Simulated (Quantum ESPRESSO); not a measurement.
# How MgTe absorbs and reflects light, part 3 of 3

Wanted: where MgTe starts to absorb, how strongly, and its refractive index.

Quantum ESPRESSO 7.5; DFT, PBE, plane waves with norm-conserving potentials (PseudoDojo), scalar-relativistic, independent-particle optical response without local fields and without the non-local commutator.

So far. Step 2 (Ground state): There is a gap, 2.41 eV on this mesh (points off the mesh can give less), so no carriers' term is needed.

**5. Dielectric function**

The spectrum is a sum over vertical transitions between filled and empty bands at the fixed density, so many empty bands are needed.

This step: DFT, PBE, plane waves with norm-conserving potentials (PseudoDojo), scalar-relativistic, independent-particle optical response without local fields and without the non-local commutator (Quantum ESPRESSO 7.5).

epsilon.in reads:

```
&inputpp
  prefix = 'x'
  outdir = './tmp'
  calculation = 'eps'
/
&energy_grid
  smeartype = 'gauss'
  intersmear = 0.2
  wmin = 0.0
  wmax = 22
  nw = 500
/
```

The run is started by

```sh
$ mpirun -n 4 epsilon.x -nk 4 -in epsilon.in
```

The log of the run:

```text
[banner, memory and clock lines left out]

     Broadcasting variables...

     IMPORTANT: XC functional enforced from input :
     Exchange-correlation= PBE
                           (   1   4   3   4   0   0   0)
     Any further DFT definition will be discarded

     G-vector sticks info

     Fermi energy [eV] is:  4.42541
     The system is a dielectric...
     metallic system: redefining wmin =     0.000000

     Performing eps calculation...

     xx,yy,zz plasmon frequences [eV] are:    11.912374151   11.912374136   11.912374153
```

It took 2.6 s on 4 MPI ranks of Arm Neoverse V2, shared host; peak memory 0.06 GiB.

This step gave:

* electronic dielectric constant ε∞, mean over x, y and z (by symmetry where fewer were run): 5.435
* main peak of Im epsilon, first axis: 4.647 eV
* centre of weight of the strongest loss peak in the window: 13.18 eV

Some rows of epsi_x.dat:

```text
# energy grid [eV]     epsi_x  epsi_y  epsi_z
#
    0.176352705    0.006842388    0.006842388    0.006842388
    1.234468938    0.057771677    0.057771677    0.057771677
    2.292585170    0.402847480    0.402847480    0.402847480
    3.350701403    1.958025685    1.958025685    1.958025685
    4.408817635   10.387295450   10.387295450   10.387295450
    5.466933868    7.151147943    7.151147943    7.151147943
    6.525050100    5.750377866    5.750377866    5.750377866
    7.583166333    2.775874728    2.775874727    2.775874728
    8.641282565    1.443704268    1.443704268    1.443704268
    9.699398798    0.810316008    0.810316007    0.810316008
   10.757515030    0.476814096    0.476814095    0.476814097
   11.815631263    0.357195967    0.357195966    0.357195967
   12.873747495    0.316878546    0.316878545    0.316878546
   13.931863727    0.270128295    0.270128294    0.270128296
   14.989979960    0.197079999    0.197079997    0.197079999
   16.048096192    0.154394822    0.154394819    0.154394822
   17.106212425    0.117573584    0.117573582    0.117573584
   18.164328657    0.097602071    0.097602068    0.097602071
   19.222444890    0.072711318    0.072711314    0.072711318
   20.280561122    0.074668704    0.074668700    0.074668705
   21.338677355    0.052860212    0.052860207    0.052860213
```

The Im ε, any direction has structure finer than the step of the table below, so its rows give means over 1 eV, whole bins alone (the curve runs from 0 to 22 eV). Peaks (eV: height): 3.7: 5.89, 4.6: 14.2, 6.0: 7.99.

Values under the direct gap are tails of Lorentzian lines. Im ε, any direction against photon energy; means over each step:

| photon energy (eV) | Im ε, any direction |
| --- | --- |
| 1 | 0.0454 |
| 2 | 0.247 |
| 3 | 1.29 |
| 4 | 7.44 |
| 5 | 10.5 |
| 6 | 6.97 |
| 7 | 4.07 |
| 8 | 2.21 |
| 9 | 1.21 |
| 10 | 0.743 |
| 11 | 0.423 |
| 12 | 0.335 |
| 13 | 0.314 |
| 14 | 0.255 |
| 15 | 0.223 |
| 16 | 0.159 |
| 17 | 0.120 |
| 18 | 0.101 |
| 19 | 0.0765 |
| 20 | 0.0721 |
| 21 | 0.0480 |

Table of Re ε, any direction by photon energy:

| photon energy (eV) | Re ε, any direction |
| --- | --- |
| 0 | 5.44 |
| 1 | 5.64 |
| 2 | 6.47 |
| 3 | 8.49 |
| 4 | 13.4 |
| 5 | 0.788 |
| 6 | 0.181 |
| 7 | -2.66 |
| 8 | -2.34 |
| 9 | -1.54 |
| 10 | -0.864 |
| 11 | -0.522 |
| 12 | -0.0949 |
| 13 | 0.0232 |
| 14 | 0.178 |
| 15 | 0.207 |
| 16 | 0.319 |
| 17 | 0.456 |
| 18 | 0.484 |
| 19 | 0.561 |
| 20 | 0.585 |
| 21 | 0.630 |
| 22 | 0.679 |

The loss function −Im 1/ε at q → 0, any direction has structure finer than the step of the table below, so its rows give means over 0.5 eV, whole bins alone (the curve runs from 0 to 22 eV). Peaks (eV: height): 12.48: 3.47, 13.05: 3.47, 13.49: 3.49, 14.15: 3.07, 14.95: 2.60.

Values under the direct gap are tails of Lorentzian lines. The loss function −Im 1/ε at q → 0, any direction by energy loss; means over each step:

energy loss (eV), loss function −Im 1/ε at q → 0, any direction and a bar:
```
      0.5       0.00 
      1.0       0.00 
      1.5       0.00 
      2.0       0.00 
      2.5       0.01 
      3.0       0.02 
      3.5       0.03 
      4.0       0.04 
      4.5       0.06 #
      5.0       0.10 #
      5.5       0.13 #
      6.0       0.14 #
      6.5       0.14 #
      7.0       0.17 ##
      7.5       0.21 ##
      8.0       0.24 ##
      8.5       0.29 ###
      9.0       0.32 ###
      9.5       0.43 ####
     10.0       0.56 #####
     10.5       0.68 ######
     11.0       0.97 #########
     11.5       1.86 #################
     12.0       2.49 #######################
     12.5       2.95 ############################
     13.0       3.19 ##############################
     13.5       3.09 #############################
     14.0       2.73 ##########################
     14.5       2.08 ####################
     15.0       2.20 #####################
     15.5       1.42 #############
     16.0       1.18 ###########
     16.5       0.87 ########
     17.0       0.52 #####
     17.5       0.55 #####
     18.0       0.41 ####
     18.5       0.33 ###
     19.0       0.22 ##
     19.5       0.25 ##
     20.0       0.20 ##
     20.5       0.16 ##
     21.0       0.11 #
     21.5       0.11 #
```

The reflectivity at normal incidence, any direction has structure finer than the step of the table below, so its rows give means over 1 eV, whole bins alone (the curve runs from 0 to 22 eV). Peaks (eV: height): 5.3: 44.7, 6.8: 55.1, 7.4: 52.4, 8.0: 58.6, 8.5: 54.7, 9.2: 54.6, 10.6: 54.4.

The reflectivity at normal incidence, any direction by photon energy; means over each step:

| photon energy (eV) | reflectivity at normal incidence, any direction (%) |
| --- | --- |
| 1 | 16.7 |
| 2 | 19.1 |
| 3 | 24.3 |
| 4 | 34.0 |
| 5 | 41.5 |
| 6 | 40.7 |
| 7 | 49.3 |
| 8 | 48.8 |
| 9 | 51.7 |
| 10 | 49.4 |
| 11 | 51.0 |
| 12 | 32.9 |
| 13 | 21.9 |
| 14 | 14.2 |
| 15 | 10.9 |
| 16 | 6.94 |
| 17 | 4.58 |
| 18 | 3.29 |
| 19 | 2.27 |
| 20 | 1.80 |
| 21 | 1.36 |

Refractive index n and extinction k against photon energy:

| photon energy (eV) | n | k |
| --- | --- | --- |
| 0 | 2.33 | 0 |
| 1 | 2.37 | 0.00919 |
| 2 | 2.54 | 0.0302 |
| 3 | 2.93 | 0.358 |
| 4 | 3.76 | 0.847 |
| 5 | 2.32 | 2.15 |
| 6 | 1.98 | 1.93 |
| 7 | 0.926 | 1.88 |
| 8 | 0.515 | 1.61 |
| 9 | 0.470 | 1.33 |
| 10 | 0.360 | 0.997 |
| 11 | 0.280 | 0.775 |
| 12 | 0.378 | 0.488 |
| 13 | 0.398 | 0.368 |
| 14 | 0.508 | 0.283 |
| 15 | 0.495 | 0.196 |
| 16 | 0.583 | 0.145 |
| 17 | 0.679 | 0.0724 |
| 18 | 0.700 | 0.0793 |
| 19 | 0.750 | 0.0461 |
| 20 | 0.766 | 0.0412 |
| 21 | 0.794 | 0.0276 |
| 22 | 0.825 | 0.0227 |

At chosen wavelengths:

| wavelength (nm) | n | k | R (%) | 1/α |
| --- | --- | --- | --- | --- |
| 1064 | 2.39 | 0.011 | 16.8 | 7.6 µm |
| 800 | 2.44 | 0.017 | 17.6 | 3.8 µm |
| 633 | 2.53 | 0.028 | 18.8 | 1.8 µm |
| 532 | 2.67 | 0.097 | 20.7 | 437 nm |
| 450 | 2.82 | 0.095 | 22.7 | 375 nm |
| 308 | 3.81 | 0.980 | 36.8 | 25 nm |
| 193 | 1.40 | 2.137 | 45.7 | 7.2 nm |

Below the direct gap, k and the depth come from the tails of the Lorentzian lines, not from transitions.

Rows near the edge hang on the gap, which this functional as a rule makes too small, and phonon-assisted absorption is left out.

**6. Results**

| Property | Result |
| --- | --- |
| electronic dielectric constant ε∞, mean over x, y and z (by symmetry where fewer were run) (independent particles) | 5.44 |
| main peak of Im epsilon, first axis | 4.65 eV |
| centre of weight of the strongest loss peak in the window, first axis | 13.2 eV |

**Reading.** At this level (PBE, independent particles) MgTe has ε∞ = 5.44 and n = 2.36 at 1550 nm, and Im ε peaks at 4.6 eV. Distinct maxima of Im ε, read by a parabola through the highest points, lie at 4.15 eV (12), 4.65 eV (14), 5.59 eV (8.4) and 6.04 eV (8.0). Excitons and phonon-assisted transitions are missing, and so are local fields; PBE gaps are as a rule too small, which pulls the onset down and ε∞ up. Spin-orbit coupling is left out although heavy atoms are present. epsilon.x leaves out the commutator of the non-local potential, so its intensities are off, as a rule too high. The sum runs over mesh points, so small or evenly spaced maxima can still be ripples of the mesh.

[Machine, clock, banner and «Message from routine» lines are left out of the logs.]

[Logs are printed without paths, hosts, clocks, repeated set-up lines and the standing remarks that a program may print on its own settings, such as how far it seeks lower states.]

[Hosts, paths, dates, database ids (printed as entryN), source tags and the programs' standing remarks are cut or masked in the printed files.]
